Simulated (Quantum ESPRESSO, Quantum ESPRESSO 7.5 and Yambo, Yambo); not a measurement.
**A GW chain in Yambo: WS2 (2H monolayer)**

Wanted: ground state, empty states, screening and self-energy for WS2 (2H monolayer).

Main program and level: Quantum ESPRESSO 7.5 and Yambo 5.3.0; PBE and many-body steps on it, plane waves.

**The experiments to reproduce.**

- Gap 2.058 eV: optical gap, A:1s exciton energy at zero field; optical transmission; 4 K; monolayer (exfoliated monolayer encapsulated in hBN) (“Revealing exciton masses and dielectric properties of monolayer semiconductors with high magnetic fields”, 2019, pmc:6744484).

- Gap 2.4 eV: quasiparticle direct gap at K, n=1 exciton energy plus estimated binding energy; reflectance contrast with empirical exciton scaling; 70 K; monolayer (exfoliated uncapped monolayer on fused silica) on fused silica (“Coulomb engineering of the bandgap in 2D semiconductors”, 2017, arxiv:1702.01204).

- Gap 2.14 eV: transport (quasiparticle) gap of monolayer from electron and hole threshold voltage difference; ionic liquid gated FET transport; 240 K; monolayer (exfoliated monolayer on SiO2/Si covered by DEME-TFSI ionic liquid) (“Mono- and Bilayer WS2 Light-Emitting Transistors”, 2014, arxiv:1403.7551).

- Gap 1.95 eV: optical gap, direct at K, PL peak position; micro-photoluminescence; 300 K; monolayer (single layer) on SiO2/Si (“Indirect to direct band gap crossover in two-dimensional WS2(1-x)Se2x alloys”, 2020, arxiv:2011.12587).

- Gap 2.73 eV: single-particle (quasiparticle) direct gap at K; two-photon photoluminescence excitation; monolayer (mechanically exfoliated monolayer) (“Exciton Binding Energy of Monolayer WS2”, 2014, arxiv:1403.5108).

This is a selection; 30 further reports are not listed.

## (1) Set-up

The cell holds 3 atoms: 1 W and 2 S. Its edges and angles: a = 3.187 Å, b = 3.187 Å, c = 16.000 Å, α = 90.0°, β = 90.0°, γ = 120.0°. Vacuum lies along c.

The structure was relaxed with PBE. The runs that relaxed it are not among those shown. Spin-orbit coupling is left out unless a step names it.

## (2) Ground state

This step: Quantum ESPRESSO 7.5; DFT, PBE, plane waves, norm-conserving pseudopotentials.

The ground-state density comes first.

Contents of pw.in:

```
&control
  calculation = 'scf'
  prefix = 'x'
  outdir = 'o'
  pseudo_dir = 'pseudo'
/
&system
  ibrav = 0
  nat = 3
  ntyp = 2
  ecutwfc = 62.0
  nbnd = 18
  force_symmorphic = .true.
/
&electrons
  conv_thr = 1e-10
  electron_maxstep = 80
  mixing_beta = 0.5
/
ATOMIC_SPECIES
  W 183.84 W.upf
  S 32.06 S.upf
CELL_PARAMETERS angstrom
  3.1870569639 0.0000000000 0.0000000000
  -1.5935284820 2.7600722941 0.0000000000
  0.0000000000 0.0000000000 16.0000000000
ATOMIC_POSITIONS crystal
  W 0.3333333333 0.6666666667 0.5000000000
  S 0.6666666667 0.3333333333 0.5982117567
  S 0.6666666667 0.3333333333 0.4017882433
K_POINTS automatic
  12 12 1 0 0 0
```

Started as:

```console
OMP_NUM_THREADS=1 mpirun -n 4 pw.x -nk 4 -in pw.in > pw.out
```

The log of the run:

```text
Program PWSCF v.7.5 starts

     This program is part of the open-source Quantum ESPRESSO suite
     for quantum simulation of materials; please cite
         "P. Giannozzi et al., J. Phys.:Condens. Matter 21 395502 (2009);
         "P. Giannozzi et al., J. Phys.:Condens. Matter 29 465901 (2017);
         "P. Giannozzi et al., J. Chem. Phys. 152 154105 (2020);
     in publications or presentations arising from this work. More details at
     Message from routine setup:
     using ibrav=0 with symmetry is DISCOURAGED, use correct ibrav instead

     G-vector sticks info

     bravais-lattice index     =            0
     lattice parameter (alat)  =       6.0227  a.u.
     unit-cell volume          =     949.7884 (a.u.)^3
     number of atoms/cell      =            3
     number of atomic types    =            2
     number of electrons       =        26.00
     number of Kohn-Sham states=           18
     kinetic-energy cutoff     =      62.0000  Ry
     charge density cutoff     =     248.0000  Ry
     scf convergence threshold =      1.0E-10
     mixing beta               =       0.5000
     number of iterations used =            8  plain     mixing
     Exchange-correlation= PBE
                           (   1   4   3   4   0   0   0)

     celldm(1)=   6.022665  celldm(2)=   0.000000  celldm(3)=   0.000000
     celldm(4)=   0.000000  celldm(5)=   0.000000  celldm(6)=   0.000000

     crystal axes: (cart. coord. in units of alat)
               a(1) = (   1.000000   0.000000   0.000000 )
               a(2) = (  -0.500000   0.866025   0.000000 )
               a(3) = (   0.000000   0.000000   5.020306 )

     reciprocal axes: (cart. coord. in units 2 pi/alat)
               b(1) = (  1.000000  0.577350 -0.000000 )
               b(2) = (  0.000000  1.154701  0.000000 )
               b(3) = (  0.000000 -0.000000  0.199191 )
     Pseudo is Norm-conserving + core correction, Zval = 14.0
     Generated using ONCVPSP code by D. R. Hamann
     Using radial grid of 1396 points,  8 beta functions with:
     Pseudo is Norm-conserving + core correction, Zval =  6.0
     Generated using ONCVPSP code by D. R. Hamann
     Using radial grid of 1146 points,  6 beta functions with:
     W                14.00   183.84000     W ( 1.00)
     S                 6.00    32.06000     S ( 1.00)

     12 Sym. Ops. (no inversion) found

   Cartesian axes

     site n.     atom                  positions (alat units)
         1        W      tau(   1) = (  -0.0000000   0.5773503   2.5101528  )
         2        S      tau(   2) = (   0.5000000   0.2886751   3.0032058  )
         3        S      tau(   3) = (   0.5000000   0.2886751   2.0170998  )

     number of k points=    19
                       cart. coord. in units 2pi/alat
        k(    1) = (   0.0000000   0.0000000   0.0000000), wk =   0.0138889
        k(    2) = (   0.0000000   0.0962250   0.0000000), wk =   0.0833333
        k(    3) = (   0.0000000   0.1924501   0.0000000), wk =   0.0833333
        k(    4) = (   0.0000000   0.2886751   0.0000000), wk =   0.0833333
        k(    5) = (   0.0000000   0.3849002   0.0000000), wk =   0.0833333
        k(    6) = (   0.0000000   0.4811252   0.0000000), wk =   0.0833333
        k(    7) = (   0.0000000  -0.5773503   0.0000000), wk =   0.0416667
        k(    8) = (   0.0833333   0.1443376   0.0000000), wk =   0.0833333
        k(    9) = (   0.0833333   0.2405626   0.0000000), wk =   0.1666667
        k(   10) = (   0.0833333   0.3367877   0.0000000), wk =   0.1666667
     [... 7 further rows ...]
        k(   18) = (   0.2500000   0.5292377   0.0000000), wk =   0.1666667
        k(   19) = (   0.3333333   0.5773503   0.0000000), wk =   0.0277778

     Dense  grid:    62407 G-vectors     FFT dimensions: (  32,  32, 160)

     Initial potential from superposition of free atoms

     starting charge      25.9994, renormalised to      26.0000
     Starting wfcs are   18 randomized atomic wfcs

     per-process dynamical memory:    55.6 Mb

     Self-consistent Calculation

     iteration #  1     ecut=    62.00 Ry     beta= 0.50

     Threshold (ethr) on eigenvalues was too large:
     Diagonalizing with lowered threshold

     total energy              =    -196.01581478 Ry
     estimated scf accuracy    <       0.09596760 Ry

     iteration #  2     ecut=    62.00 Ry     beta= 0.50

     total energy              =    -196.02492325 Ry
     estimated scf accuracy    <       0.02847942 Ry

     iteration #  3     ecut=    62.00 Ry     beta= 0.50

     total energy              =    -196.03042693 Ry
     estimated scf accuracy    <       0.03226311 Ry

     iteration #  4     ecut=    62.00 Ry     beta= 0.50

     total energy              =    -196.03453281 Ry
     estimated scf accuracy    <       0.00073757 Ry

     iteration #  5     ecut=    62.00 Ry     beta= 0.50

     total energy              =    -196.03468661 Ry
     estimated scf accuracy    <       0.00037510 Ry

     iteration #  6     ecut=    62.00 Ry     beta= 0.50

     total energy              =    -196.03472203 Ry
     estimated scf accuracy    <       0.00001560 Ry

     iteration #  7     ecut=    62.00 Ry     beta= 0.50

     total energy              =    -196.03472794 Ry
     estimated scf accuracy    <       0.00000188 Ry

     iteration #  8     ecut=    62.00 Ry     beta= 0.50

     total energy              =    -196.03472777 Ry
     estimated scf accuracy    <       0.00000070 Ry

     iteration #  9     ecut=    62.00 Ry     beta= 0.50

     total energy              =    -196.03472798 Ry
     estimated scf accuracy    <       0.00000008 Ry

     iteration # 10     ecut=    62.00 Ry     beta= 0.50

     total energy              =    -196.03472797 Ry
     estimated scf accuracy    <       0.00000002 Ry

     iteration # 11     ecut=    62.00 Ry     beta= 0.50

     total energy              =    -196.03472798 Ry
     estimated scf accuracy    <          1.1E-09 Ry

     iteration # 12     ecut=    62.00 Ry     beta= 0.50

     End of self-consistent calculation

          k = 0.0000 0.0000 0.0000 (  7833 PWs)   bands (ev):

   -73.4111 -37.6407 -37.4894 -37.4894 -14.0835 -12.4620  -5.6712  -2.1907
    -2.1907  -1.4561  -0.9685  -0.9685   0.6066   3.5171   3.5171   3.6636
     3.6636   5.5745

          k = 0.0000 0.0962 0.0000 (  7843 PWs)   bands (ev):

   -73.4100 -37.6367 -37.5118 -37.4946 -13.9701 -12.4202  -5.5350  -2.4875
    -2.0799  -1.8555  -1.1467  -0.7688   0.5481   3.3890   3.4187   3.5632
     3.7284   5.8691

          k = 0.0000 0.1925 0.0000 (  7875 PWs)   bands (ev):

   -73.4070 -37.6257 -37.5723 -37.5088 -13.6474 -12.3013  -5.1677  -3.1754
    -2.4990  -1.7747  -1.5625  -0.7582   0.2851   2.9997   3.3459   3.4344
     4.2142   6.3515

          k = 0.0000 0.2887 0.0000 (  7885 PWs)   bands (ev):

     [... further k-points ...]

     highest occupied, lowest unoccupied level (ev):     0.6472    2.4580

!    total energy              =    -196.03472798 Ry
     estimated scf accuracy    <          8.9E-11 Ry

     The total energy is the sum of the following terms:
     one-electron contribution =    -783.47469015 Ry
     hartree contribution      =     392.43284385 Ry
     xc contribution           =     -45.87660871 Ry
     ewald contribution        =     240.88372703 Ry

     convergence has been achieved in  12 iterations

     XML data file, charge density, pseudopotentials, collected wavefunctions

=------------------------------------------------------------------------------=
   JOB DONE.
=------------------------------------------------------------------------------=
```

Wall time 13 s (4 MPI ranks of Arm Neoverse V2, shared host); peak memory 0.4 GiB; 51 s of CPU time.

Numbers from this step:

| Item | Value |
| --- | --- |
| total energy | -2667.1884 eV |
| gap | 1.811 eV |
| k of the valence top | 0.3333, 0.3333, 0 |
| k of the conduction bottom | 0.3333, 0.3333, 0 |
| least direct gap | 1.811 eV |

The gap is direct, at (0.333, 0.333, 0.000).

## (3) Bands along the symmetry lines

Levels along a band path, at the cheap level, show where the edges lie and whether the meshes to come will hold them.

Contents of pw.in:

```
&control
  calculation = 'bands'
  prefix = 'x'
  outdir = 'o'
  pseudo_dir = 'pseudo'
/
&system
  ibrav = 0
  nat = 3
  ntyp = 2
  ecutwfc = 62.0
  nbnd = 19
  force_symmorphic = .true.
/
&electrons
  conv_thr = 1e-9
  electron_maxstep = 80
  diago_full_acc = .true.
  diago_thr_init = 5e-6
/
ATOMIC_SPECIES
  W 183.84 W.upf
  S 32.06 S.upf
CELL_PARAMETERS angstrom
  3.1870569639 0.0000000000 0.0000000000
  -1.5935284820 2.7600722941 0.0000000000
  0.0000000000 0.0000000000 16.0000000000
ATOMIC_POSITIONS crystal
  W 0.3333333333 0.6666666667 0.5000000000
  S 0.6666666667 0.3333333333 0.5982117567
  S 0.6666666667 0.3333333333 0.4017882433
K_POINTS crystal
  25
  0.00000000 0.00000000 0.00000000 1
  0.06250000 0.00000000 0.00000000 1
  0.12500000 0.00000000 0.00000000 1
  0.18750000 0.00000000 0.00000000 1
  0.25000000 0.00000000 0.00000000 1
  0.31250000 0.00000000 0.00000000 1
  0.37500000 0.00000000 0.00000000 1
  0.43750000 0.00000000 0.00000000 1
  0.50000000 0.00000000 0.00000000 1
  0.47916667 0.04166667 0.00000000 1
  0.45833333 0.08333333 0.00000000 1
  0.43750000 0.12500000 0.00000000 1
  0.41666666 0.16666666 0.00000000 1
  0.39583333 0.20833333 0.00000000 1
  0.37500000 0.25000000 0.00000000 1
  0.35416666 0.29166666 0.00000000 1
  0.33333333 0.33333333 0.00000000 1
  0.29166666 0.29166666 0.00000000 1
  0.25000000 0.25000000 0.00000000 1
  0.20833333 0.20833333 0.00000000 1
  0.16666666 0.16666666 0.00000000 1
  0.12500000 0.12500000 0.00000000 1
  0.08333333 0.08333333 0.00000000 1
  0.04166667 0.04166667 0.00000000 1
  0.00000000 0.00000000 0.00000000 1
```

The log of the run:

```text
[banner, memory and clock lines left out]
Program PWSCF v.7.5 starts

     Atomic positions and unit cell read from directory:
     o/x.save/

     Message from routine setup:
     using ibrav=0 with symmetry is DISCOURAGED, use correct ibrav instead

     G-vector sticks info

     bravais-lattice index     =            0
     lattice parameter (alat)  =       6.0227  a.u.
     unit-cell volume          =     949.7884 (a.u.)^3
     number of atoms/cell      =            3
     number of atomic types    =            2
     number of electrons       =        26.00
     number of Kohn-Sham states=           19
     kinetic-energy cutoff     =      62.0000  Ry
     charge density cutoff     =     248.0000  Ry
     Exchange-correlation= PBE
                           (   1   4   3   4   0   0   0)

     celldm(1)=   6.022665  celldm(2)=   0.000000  celldm(3)=   0.000000
     celldm(4)=   0.000000  celldm(5)=   0.000000  celldm(6)=   0.000000

     crystal axes: (cart. coord. in units of alat)
               a(1) = (   1.000000   0.000000   0.000000 )
               a(2) = (  -0.500000   0.866025   0.000000 )
               a(3) = (   0.000000   0.000000   5.020306 )

     reciprocal axes: (cart. coord. in units 2 pi/alat)
               b(1) = (  1.000000  0.577350 -0.000000 )
               b(2) = (  0.000000  1.154701  0.000000 )
               b(3) = (  0.000000 -0.000000  0.199191 )
     Pseudo is Norm-conserving + core correction, Zval = 14.0
     Generated using ONCVPSP code by D. R. Hamann
     Using radial grid of 1396 points,  8 beta functions with:
     Pseudo is Norm-conserving + core correction, Zval =  6.0
     Generated using ONCVPSP code by D. R. Hamann
     Using radial grid of 1146 points,  6 beta functions with:
     W                14.00   183.84000     W ( 1.00)
     S                 6.00    32.06000     S ( 1.00)

     12 Sym. Ops. (no inversion) found

   Cartesian axes

     site n.     atom                  positions (alat units)
         1        W      tau(   1) = (  -0.0000000   0.5773503   2.5101528  )
         2        S      tau(   2) = (   0.5000000   0.2886751   3.0032058  )
         3        S      tau(   3) = (   0.5000000   0.2886751   2.0170998  )

     number of k points=    25
                       cart. coord. in units 2pi/alat
        k(    1) = (   0.0000000   0.0000000   0.0000000), wk =   0.0800000
        k(    2) = (   0.0625000   0.0360844   0.0000000), wk =   0.0800000
        k(    3) = (   0.1250000   0.0721688   0.0000000), wk =   0.0800000
[...]
[... 13 further rows ...]
        k(   24) = (   0.0416667   0.0721688   0.0000000), wk =   0.0800000
        k(   25) = (   0.0000000   0.0000000   0.0000000), wk =   0.0800000

     Dense  grid:    62407 G-vectors     FFT dimensions: (  32,  32, 160)

     The potential is recalculated from file :
     o/x.save/charge-density

     Starting wfcs are   18 randomized atomic wfcs +    1 random wfcs

     Band Structure Calculation

     End of band structure calculation

          k = 0.0000 0.0000 0.0000 (  7833 PWs)   bands (ev):

   -73.4110 -37.6406 -37.4893 -37.4893 -14.0834 -12.4619  -5.6712  -2.1906
    -2.1906  -1.4560  -0.9684  -0.9684   0.6066   3.5172   3.5172   3.6636
     3.6636   5.5746   6.2006

          k = 0.0625 0.0361 0.0000 (  7843 PWs)   bands (ev):

   -73.4103 -37.6383 -37.5020 -37.4923 -14.0193 -12.4383  -5.5938  -2.3628
[...]
3.6399   5.7601   6.4064

          k = 0.1250 0.0722 0.0000 (  7871 PWs)   bands (ev):

[...]
3.9540   6.1005   6.4896

[...]
k = 0.0417 0.0722 0.0000 (  7841 PWs)   bands (ev):

[...]
3.6827   5.8100   6.2902

          k = 0.0000 0.0000 0.0000 (  7833 PWs)   bands (ev):

   -73.4110 -37.6406 -37.4893 -37.4893 -14.0834 -12.4619  -5.6712  -2.1906
    -2.1906  -1.4560  -0.9684  -0.9684   0.6066   3.5172   3.5172   3.6636
     3.6636   5.5745   6.2006

     XML data file, pseudopotentials, collected wavefunctions
```

Wall time 5.4 s (4 MPI ranks); peak memory 0.3 GiB; 21 s of CPU time.

Numbers from this step:

```
gap                        : 1.811 eV
k of the valence top       : 0.3333, 0.3333, 0
k of the conduction bottom : 0.3333, 0.3333, 0
least direct gap           : 1.811 eV
```

The gap is 1.811 eV, as in the run before at this level.

The electronic bands at the labelled points (eV, zero at the top of the highest filled band):

```tsv
point	band 10	band 11	band 12	band 13	band 14	band 15	band 16	band 17
Γ	-2.10	-1.62	-1.62	-0.04	2.87	2.87	3.02	3.02
halfway	-2.67	-2.01	-1.65	-0.85	2.31	2.53	3.14	4.07
M	-3.39	-2.12	-1.28	-0.92	2.83	3.28	4.03	4.69
halfway	-3.42	-2.79	-2.14	-0.43	2.52	3.54	3.81	4.75
K	-3.88	-3.23	-2.37	0.00	1.81	3.33	4.01	5.49
halfway	-3.42	-2.27	-1.37	-0.85	2.02	2.78	2.97	4.52
Γ	-2.10	-1.62	-1.62	-0.04	2.87	2.87	3.02	3.02
```

[end of part 1 of 3]

[Paths, hosts, dates, memory and timing lines, banners, echoed tables and standing remarks are left out of the program output.]

[Logs are printed without paths, hosts, clocks, repeated set-up lines and the standing remarks that a program may print on its own settings, such as how far it seeks lower states.]

[Runs of the session that timed out or met a known fault of the program may be left out.]

[Hosts, paths, dates, database ids (printed as entryN), source tags and the programs' standing remarks are cut or masked in the printed files.]
